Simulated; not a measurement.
# Angle-resolved view of bilayer T-SnS2, part 3 of 5

How far below the vacuum do the levels of bilayer T-SnS2 lie, and where along the normal do they sit?

DFT, PBEsol, plane-wave PAW, default files, scalar-relativistic (the session's first sound run).

So far, ionisation potential, upper face (eV): step 2 (relaxing the atoms) 6.65.

### 3. Bands by layer (continued)

Maxima picked by a test of local sharpness, so broad peaks and shoulders can be missing; peaks within 0.45 eV of a curve's cut are left out. Valence peaks, by row:

```
photon energy (eV)  binding energy (eV)  height (% of the maximum within 13 eV)  main shell  its share (%)
               150                20.75                                   73.52       Sn 4d          98.73
               150                11.25                                   40.03        S 3s          94.16
               150                6.852                                   17.73        S 3p          60.64
               150                5.602                                   15.99        S 3p          56.54
               150                4.202                                   28.12        S 3p          86.94
               150                2.402                                   52.07        S 3p           92.2
               150               0.9023                                   81.58        S 3p          97.99
               150               0.3523                                     100        S 3p          98.59
              1487                20.75                                    1161       Sn 4d          99.88
              1487                11.25                                     100        S 3s          84.38
              1487                6.852                                   33.34       Sn 5s           54.1
              1487                5.652                                    27.3        S 3s          39.49
              1487                4.252                                   30.12        S 3p          44.64
              1487                2.402                                   44.58        S 3p          58.94
              1487               0.9023                                   52.02        S 3p          82.34
              1487               0.4023                                   63.33        S 3p          85.73
              2984                20.75                                   795.8       Sn 4d          99.84
              2984                11.25                                     100        S 3s          85.23
              2984                6.852                                   37.58       Sn 5s          68.14
              2984                5.652                                   28.53       Sn 5s          45.91
              2984                4.252                                   25.82       Sn 5p          42.23
              2984                2.452                                   34.79        S 3p          40.95
              2984               0.9023                                   32.16        S 3p          72.38
              2984               0.4023                                   37.72        S 3p          78.46
              8048                20.75                                   358.8       Sn 4d          99.65
              8048                11.25                                     100        S 3s          85.37
              8048                6.852                                   55.75       Sn 5s           83.5
              8048                5.752                                   37.27       Sn 5s          66.33
              8048                4.302                                   23.47       Sn 5p          53.29
              8048                2.452                                    28.6       Sn 5p          50.93
              8048               0.9023                                   18.04        S 3p          51.87
              8048               0.4523                                   19.24        S 3p          61.03
```

From the valence-band maximum. Table of planar mean, electrostatic potential by z:

```
z (Å)  planar mean, electrostatic potential (eV)
  0.0                                       6.66
  0.5                                       6.66
  1.0                                       6.66
  1.5                                       6.66
  2.0                                       6.66
  2.5                                       6.66
  3.0                                       6.66
  3.5                                       6.66
  4.0                                       6.66
  4.5                                       6.66
  5.0                                       6.66
  5.5                                       6.63
  6.0                                       6.50
  6.5                                       5.87
  7.0                                       2.79
  7.5                                      -3.29
  8.0                                      -5.02
  8.5                                      -4.50
  9.0                                      -1.86
  9.5                                      -2.06
 10.0                                      -4.61
 10.5                                      -5.01
 11.0                                      -3.15
 11.5                                       3.01
 12.0                                       5.45
 12.5                                       3.93
 13.0                                      -2.29
 13.5                                      -4.92
 14.0                                      -4.82
 14.5                                      -2.75
 15.0                                      -1.34
 15.5                                      -4.28
 16.0                                      -5.09
 16.5                                      -3.93
 17.0                                       1.50
 17.5                                       5.57
 18.0                                       6.43
 18.5                                       6.60
 19.0                                       6.63
 19.5                                       6.64
 20.0                                       6.65
 20.5                                       6.65
 21.0                                       6.65
 21.5                                       6.65
 22.0                                       6.65
 22.5                                       6.65
 23.0                                       6.65
 23.5                                       6.65
```

The intensity has structure finer than the step of the table below, so its rows give means over 2 eV, whole bins alone (the curve runs from -22.7 to 1.47 eV). Peaks (eV: height): S K-beta -0.5: 99.8; S K-beta, E along x -0.5: 88.0; S K-beta, E along y -0.5: 88.0; S K-beta, E along z -0.6: 124; S L2,3 -11.3: 99.8.

Shapes are the site's partial DOS without matrix elements, which overweights lines from ligand s bands. The intensity by emission energy less the core level's binding energy, zero at the valence-band maximum; means over each step; values in % of the unpolarised maximum:

```
emission energy less the core level's binding energy (eV)  S K-beta  S K-beta, E along x  S K-beta, E along y  S K-beta, E along z  S L2,3
                                                      -20     0.429                0.425                0.425                0.437   0.763
                                                      -18     0.247                0.240                0.240                0.262   0.672
                                                      -16     0.325                0.302                0.302                0.372    1.59
                                                      -14     0.844                0.657                0.657                 1.22    12.8
                                                      -12      1.46                 1.25                 1.25                 1.88    65.6
                                                      -10      1.24                 1.27                 1.27                 1.19    21.1
                                                       -8      4.52                 5.54                 5.54                 2.48    3.11
                                                       -6      13.6                 13.9                 13.9                 13.0    10.1
                                                       -4      32.4                 34.4                 34.4                 28.6    5.98
                                                       -2      63.2                 61.4                 61.4                 66.6    4.50
                                                        0      59.6                 52.9                 52.9                 73.0    1.28
```

Sums over each group's atoms; left-over states aren't shared out by site. Site centres, by row:

```
       group  element  shell  occupied states  centre of occupied part (eV)  centre up to the window's top (eV)
     layer 1        S     3s            1.782                         -10.6                              -9.907
     layer 1        S     3p            4.526                        -2.218                              -1.587
     layer 2       Sn     5s            1.221                        -7.757                              -3.991
     layer 2       Sn     5p            2.015                        -5.849                              -3.286
     layer 2       Sn     4d            9.998                        -20.69                              -20.68
     layer 3        S     3s            1.785                        -10.61                              -9.914
     layer 3        S     3p            4.518                        -2.325                              -1.696
other layers        S     3s            3.567                        -10.57                              -9.893
other layers        S     3p            9.043                        -2.243                               -1.62
other layers       Sn     5s            1.222                        -7.719                              -3.965
other layers       Sn     5p            2.017                        -5.803                              -3.347
other layers       Sn     4d            9.997                        -20.65                              -20.65
```

Window up to 5.1 eV. Shell moments, by row:

```
element  shell  occupied states an atom  centre of occupied part (eV)  rms width of occupied part (eV)  centre up to the window's top (eV)  rms width up to the window's top (eV)
      S     3s                    1.783                        -10.59                            2.998                              -9.902                                  4.288
      S     3p                    4.522                        -2.257                            2.335                              -1.631                                  2.768
     Sn     5s                    1.221                        -7.738                            3.072                              -3.978                                  5.508
     Sn     5p                    2.016                        -5.826                             4.33                              -3.316                                  5.837
     Sn     4d                    9.998                        -20.67                             1.18                              -20.67                                  1.206
```

Table of broadened DOS, unweighted empty DOS by E, zero at the valence-band maximum; read off at these points:

```
E (eV)  broadened DOS, unweighted empty DOS (states/eV/cell)
 -0.93                                                     0
 -0.63                                                     0
 -0.43                                                     0
 -0.13                                                     0
 -0.03                                                     0
  0.07                                                     0
  0.37                                                8.1e-6
  0.57                                                2.5e-4
  0.87                                                0.0120
  1.17                                                 0.142
  1.37                                                 0.407
  1.67                                                  1.07
  1.87                                                  1.50
  2.17                                                  2.22
  2.37                                                  2.94
  2.57                                                  3.36
  2.67                                                  3.30
  2.97                                                  2.24
  3.17                                                  1.25
  3.47                                                 0.247
  3.67                                                 0.123
  3.97                                                 0.278
  4.17                                                 0.461
  4.47                                                  1.21
```

The spectra weight each projected shell by its atomic cross section (Dirac–Hartree–Slater) and angular factor, for unpolarised light with the analyser at 54.7° from the beam. Broadening, on top of any smearing of the DOS itself: a Gaussian of 0.2 eV and a Lorentzian of 0.1 eV plus 0.05 times the binding energy (full widths), Fermi edge at 77 K. Each atom is damped by exp[−depth/(λ cos θ)], θ = 0° from the normal, λ from the universal curve. Curves are cut 10 eV under the photon energy, above any shell that the free atom's threshold puts out of reach, or at the lower edge of the window: 22.8 eV at 150 eV, 22.8 eV at 1486.7 eV, 22.8 eV at 2984.3 eV and 22.8 eV at 8047.8 eV. Dipole terms alone, which is rough above 3 keV; no background, satellites or final-state effects.

Share of each shell in the spectrum's area (%), by photon energy:

```
shell  150 eV  1486.7 eV  2984.3 eV  8047.8 eV
 S 3s    18.8        8.1       11.3       19.6
 S 3p    51.0        5.4        4.0        2.8
Sn 5s     1.9        1.7        3.4       10.7
Sn 5p     1.2        1.7        2.9        5.8
Sn 4d    27.1       83.1       78.4       61.1
```

Cross sections used, in Mb an electron:

```
shell  150 eV  1486.7 eV  2984.3 eV  8047.8 eV
 S 3s   0.067     9.8e-4     2.0e-4     1.5e-5
 S 3p   0.071     2.5e-4     2.7e-5     8.4e-7
Sn 5s   0.020     6.1e-4     1.7e-4     2.4e-5
Sn 5p  0.0077     3.7e-4     8.9e-5     7.9e-6
Sn 4d   0.036     0.0037     4.9e-4     1.7e-5
```

Regions along c: top from 14.4 to 20.6 Å, middle from 11.0 to 13.1 Å. The middle region lies between layers and holds no atom.

States with weight above 0.08 nearest the zero at K of the zone, within the window kept, -7.2 to 5.3 eV (levels that the program groups as degenerate share a row):

```
E (eV)  weight, total  weight, top  weight, middle
 -3.89           1.00         0.36            0.13
 -3.64           1.00         0.40            0.09
 -3.37           1.00         0.05            0.10
 -3.36           1.00         0.41            0.09
 -1.21           1.00         0.26            0.23
 -0.87           1.00         0.03            0.31
 -0.85           1.00         0.65            0.13
 -0.43           1.00         0.19            0.19
  2.57           1.00         0.01            0.20
  2.67           1.00         0.57            0.18
```

States with weight above 0.08 nearest the zero at Γ of the zone, within the window kept, -7.2 to 5.3 eV (levels that the program groups as degenerate share a row):

```
E (eV)  weight, total  weight, top  weight, middle
 -1.58           1.00         0.28            0.23
 -0.65           2.00         0.50            0.31
 -0.52           2.00         0.46            0.17
 -0.39           1.00         0.28            0.26
 -0.22           2.00         0.90            0.16
 -0.11           2.00         0.29            0.24
  2.26           1.00         0.30            0.08
  3.03           1.00         0.32            0.11
  3.65           1.00         0.29            0.09
  3.77           1.00         0.23            0.07
```

States with weight above 0.08 nearest the zero at M of the zone, within the window kept, -7.2 to 5.3 eV (levels that the program groups as degenerate share a row):

```
E (eV)  weight, total  weight, top  weight, middle
 -2.48           1.00         0.32            0.10
 -2.44           1.00         0.24            0.27
 -2.33           1.00         0.24            0.06
 -2.19           1.00         0.36            0.21
 -0.87           1.00         0.22            0.20
 -0.53           1.00         0.31            0.15
 -0.51           1.00         0.33            0.24
 -0.23           1.00         0.22            0.12
  1.36           1.00         0.39            0.15
  1.67           1.00         0.21            0.12
```

The largest force component on a free atom is 0.076 eV/Å. The relaxation held a dispersion term that this run leaves out, so the two needn't agree; the term doesn't enter the levels.

Cost of the run (SCF, states at listed k-points, fields at the nuclei and DOS, PBEsol, SnS2, 6 atoms, k-mesh 12×12×1, cutoff 420 eV): 43 s of wall time on 2 threads of Intel Xeon Platinum 8175M at 2.50GHz (Skylake/Cascade Lake), shared host.

(Part 3 of 5 ends here.)

[Logs are printed without paths, hosts, clocks, repeated set-up lines and the standing remarks that a program may print on its own settings, such as how far it seeks lower states.]

[Hosts, paths, dates, database ids (printed as entryN), source tags and the programs' standing remarks are cut or masked in the printed files.]

[Maps of the electrostatic potential energy from the program leave out the sawtooth potential of an applied field or a dipole correction, so their vacuum need not be flat; work functions include it.]
